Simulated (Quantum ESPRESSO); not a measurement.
## How volume moves the moments of TiClO

Wanted: the trend of the moments of TiClO with volume.

Calculated with Quantum ESPRESSO 7.5; PBE with U = 3 eV on Ti d (ortho-atomic projectors); plane waves with GBRV 1.5 PBE potentials, no spin-orbit coupling.

Most raw output is cut from this account.

The database entry behind the starting cell differs from later determinations by our own check (old inner coordinates), so it need not match the best structure at ambient conditions.

## 1. The starting structure

It takes space group Pmmn (No. 59, orthorhombic). Conventional cell: a = 3.380 Å, b = 3.790 Å, c = 8.030 Å, α = 90.00°, β = 90.00°, γ = 90.00°. Nearest to Ti lie 4 O at 1.95 to 2.26 Å and 2 Cl at 2.32 Å. Nearest to Cl lie 2 Ti at 2.32 Å. O has 4 Ti at 1.95 to 2.26 Å nearest. Farther neighbours and most contacts between anions are not listed.

The cell comes from the Crystallography Open Database.

## 2. Volume 0.92, ferro ++

All lengths scale alike; the factor is that of the volume. Atoms keep their fractional places. Seeded atoms are those given a starting moment.

pw.in

```
&CONTROL
  calculation = 'scf'
  prefix = 'pwscf'
  outdir = './tmp'
  pseudo_dir = './pseudo'
  disk_io = 'nowf'
  tprnfor = .true.
  tstress = .true.
/
&SYSTEM
  ibrav = 0
  celldm(1) = 8
  nat = 6
  ntyp = 3
  ecutwfc = 40
  ecutrho = 280
  nbnd = 36
  occupations = 'smearing'
  smearing = 'fd'
  degauss = 0.00367493
  nspin = 2
  starting_magnetization(1) = 0.0833
  starting_magnetization(2) = 0
  starting_magnetization(3) = 0
/
&ELECTRONS
  conv_thr = 1.2d-08
  electron_maxstep = 150
  mixing_beta = 0.3
/
ATOMIC_SPECIES
Ti     47.8670 ti_pbe_v1.4.uspp.F.UPF
Cl     35.4500 cl_pbe_v1.4.uspp.F.UPF
O      15.9990 o_pbe_v1.2.uspp.F.UPF
CELL_PARAMETERS alat
   0.7765239519221    0.0000000000000    0.0000000000000
   0.0000000000000    0.8707176857352    0.0000000000000
   0.0000000000000    0.0000000000000    1.8448187378508
ATOMIC_POSITIONS crystal
Ti      0.0000000000    0.5000000000    0.1220000000
Ti      0.5000000000    0.0000000000    0.8780000000
Cl      0.5000000000    0.5000000000    0.3200000000
Cl      0.0000000000    0.0000000000    0.6800000000
O       0.5000000000    0.5000000000    0.9350000000
O       0.0000000000    0.0000000000    0.0650000000
K_POINTS automatic
6 6 6 0 0 0
HUBBARD {ortho-atomic}
U Ti-3d 3.0000
```

Command:

```console
> OMP_NUM_THREADS=1 mpirun -n 2 pw.x -nk 2 -in pw.in > pw.out
```

Run time: 69 s. Hardware: 2 MPI ranks of AMD EPYC 9R45, shared host; peak memory 0.44 GiB.

Spin moment in the atom's sphere by atom:

| atom | spin moment in the atom's sphere (μB) |
| --- | --- |
| Ti1 | 0.657 |
| Ti2 | 0.657 |
| Cl3 | 0.011 |
| Cl4 | 0.011 |
| O5 | -0.010 |
| O6 | -0.010 |

Read from the output:

| Item | Value |
| --- | --- |
| smearing term TS | 1.15e-8 eV |
| pressure | 20.88 GPa |
| magnetization | 2 μB |
| absolute magnetization | 2.112 μB |
| final state | ferromagnetic |

## 3. Volume 0.92, antiferro +-

pw.in, as its differences from that of step 2:

```diff
@@ -13,6 +13,6 @@
   nat = 6
-  ntyp = 3
+  ntyp = 4
   ecutwfc = 40
   ecutrho = 280
-  nbnd = 36
+  nbnd = 35
   occupations = 'smearing'
@@ -22,4 +22,5 @@
   starting_magnetization(1) = 0.0833
-  starting_magnetization(2) = 0
+  starting_magnetization(2) = -0.0833
   starting_magnetization(3) = 0
+  starting_magnetization(4) = 0
 /
@@ -31,3 +32,4 @@
 ATOMIC_SPECIES
-Ti     47.8670 ti_pbe_v1.4.uspp.F.UPF
+Ti1    47.8670 ti_pbe_v1.4.uspp.F.UPF
+Ti2    47.8670 ti_pbe_v1.4.uspp.F.UPF
 Cl     35.4500 cl_pbe_v1.4.uspp.F.UPF
@@ -39,4 +41,4 @@
 ATOMIC_POSITIONS crystal
-Ti      0.0000000000    0.5000000000    0.1220000000
-Ti      0.5000000000    0.0000000000    0.8780000000
+Ti1     0.0000000000    0.5000000000    0.1220000000
+Ti2     0.5000000000    0.0000000000    0.8780000000
 Cl      0.5000000000    0.5000000000    0.3200000000
@@ -48,2 +50,3 @@
 HUBBARD {ortho-atomic}
-U Ti-3d 3.0000
+U Ti1-3d 3.0000
+U Ti2-3d 3.0000
```

It took 7.9 min on 2 MPI ranks; peak memory 0.58 GiB.

Residual by cycle:

cycle, log10 residual and a bar from the least value:
```
        1        1.2 ##############################
       15       -1.2 ########
       28       -2.0 #
       42       -1.8 ###
       55       -1.8 ###
       69       -1.0 ##########
       82       -0.3 ################
       96       -1.7 ###
      109       -2.1 
      123       -1.9 ##
      136       -0.7 #############
      150       -1.6 ####
```

After 150 cycles the residual stands at 0.024, against 0.11 at cycle 76 and a least value of 0.0076. The cap of 150 cycles in the input ended the loop.

## 4. Volume 0.92, no spin polarisation

pw.in, as its differences from that of step 3:

```diff
@@ -13,3 +13,3 @@
   nat = 6
-  ntyp = 4
+  ntyp = 3
   ecutwfc = 40
@@ -20,7 +20,2 @@
   degauss = 0.00367493
-  nspin = 2
-  starting_magnetization(1) = 0.0833
-  starting_magnetization(2) = -0.0833
-  starting_magnetization(3) = 0
-  starting_magnetization(4) = 0
 /
@@ -32,4 +27,3 @@
 ATOMIC_SPECIES
-Ti1    47.8670 ti_pbe_v1.4.uspp.F.UPF
-Ti2    47.8670 ti_pbe_v1.4.uspp.F.UPF
+Ti     47.8670 ti_pbe_v1.4.uspp.F.UPF
 Cl     35.4500 cl_pbe_v1.4.uspp.F.UPF
@@ -41,4 +35,4 @@
 ATOMIC_POSITIONS crystal
-Ti1     0.0000000000    0.5000000000    0.1220000000
-Ti2     0.5000000000    0.0000000000    0.8780000000
+Ti      0.0000000000    0.5000000000    0.1220000000
+Ti      0.5000000000    0.0000000000    0.8780000000
 Cl      0.5000000000    0.5000000000    0.3200000000
@@ -50,3 +44,2 @@
 HUBBARD {ortho-atomic}
-U Ti1-3d 3.0000
-U Ti2-3d 3.0000
+U Ti-3d 3.0000
```

The job ended after 35 s (2 MPI ranks; peak memory 0.31 GiB).

Read from the output:

```
smearing term TS : 0.01128 eV
pressure         : 16.84 GPa
final state      : non-magnetic (no spin polarisation)
```

## 5. Volume 1.08, ferro ++

pw.in, as its differences from that of step 4:

```diff
@@ -16,3 +16,3 @@
   ecutrho = 280
-  nbnd = 35
+  nbnd = 36
   occupations = 'smearing'
@@ -20,2 +20,6 @@
   degauss = 0.00367493
+  nspin = 2
+  starting_magnetization(1) = 0.0833
+  starting_magnetization(2) = 0
+  starting_magnetization(3) = 0
 /
@@ -31,5 +35,5 @@
 CELL_PARAMETERS alat
-   0.7765239519221    0.0000000000000    0.0000000000000
-   0.0000000000000    0.8707176857352    0.0000000000000
-   0.0000000000000    0.0000000000000    1.8448187378508
+   0.8191564064953    0.0000000000000    0.0000000000000
+   0.0000000000000    0.9185215327264    0.0000000000000
+   0.0000000000000    0.0000000000000    1.9461023503429
 ATOMIC_POSITIONS crystal
```

It took 81 s on 2 MPI ranks; peak memory 0.66 GiB.

This step gave:

```
smearing term TS       : 3.51e-10 eV
pressure               : -0.1772 GPa
magnetization          : 2 μB
absolute magnetization : 2.154 μB
final state            : ferromagnetic
largest moment         : 0.7140 μB
```

## 6. All points

The runs not shown differ from these in the moved quantity alone.

States, by row:

| volume | ferro ++ | antiferro +- | no spin polarisation |
| --- | --- | --- | --- |
| 0.92 | ferromagnetic | - | non-magnetic |
| 0.96 | ferromagnetic | - | non-magnetic |
| 1 | ferromagnetic | antiferromagnetic | non-magnetic |
| 1.04 | ferromagnetic | - | non-magnetic |
| 1.08 | ferromagnetic | - | non-magnetic |

Table of largest site moment by volume:

| volume (factor) | ferro ++ (μB) | antiferro +- (μB) |
| --- | --- | --- |
| 0.9200 | 0.657 | - |
| 0.9600 | 0.672 | - |
| 1.0000 | 0.687 | 0.681 |
| 1.0400 | 0.701 | - |
| 1.0800 | 0.714 | - |

Energy less that of the parallel start against volume; values in meV a seeded atom:

| volume (factor) | antiferro +- | no spin polarisation |
| --- | --- | --- |
| 0.9200 | - | 650 |
| 0.9600 | - | 699 |
| 1.0000 | 574 | 744 |
| 1.0400 | - | 784 |
| 1.0800 | - | 820 |

The energy over the lowest by volume; values in meV an atom:

| volume (factor) | ferro ++ | antiferro +- | no spin polarisation |
| --- | --- | --- | --- |
| 0.9200 | 154 | - | 371 |
| 0.9600 | 79.9 | - | 313 |
| 1.0000 | 32.6 | 224 | 280 |
| 1.0400 | 7.21 | - | 268 |
| 1.0800 | 0 | - | 273 |

## 7. What came out

```yaml
moment_parallel_start: 0.657 to 0.714 μB
states_met_from_these_starts: antiferromagnetic and ferromagnetic
```

The moment of the parallel start goes from 0.657 μB at 0.92 to 0.714 μB at 1.08. The net moment of the cell goes from 2 to 2 μB. The radius of the spheres follows the nearest distance, so part of the change of the site moments is the spheres'. The largest moment of the start antiferro +- lies between 0.681 and 0.681 μB. Dashes mark runs that did not finish or were not started for lack of time. Under a U these runs seem to end in unlike orbital states: the fillings of their corrected shells differ, or their energies lie too far apart for exchange alone. The differences are then no exchange energies, and the ranking says little of the magnetic order. Seeding all runs from one set of occupation matrices is the usual remedy.

[Logs and program files are shortened in this print: banners, set-up blocks, solver, clock and traceback lines can be left out without a mark of their own.]

[Logs are printed without paths, hosts, clocks, repeated set-up lines and the standing remarks that a program may print on its own settings, such as how far it seeks lower states.]

[Hosts, paths, dates, database ids (printed as entryN), source tags and the programs' standing remarks are cut or masked in the printed files.]

[Where a cell is said to come from a database of computed structures, the database is the Materials Project.]
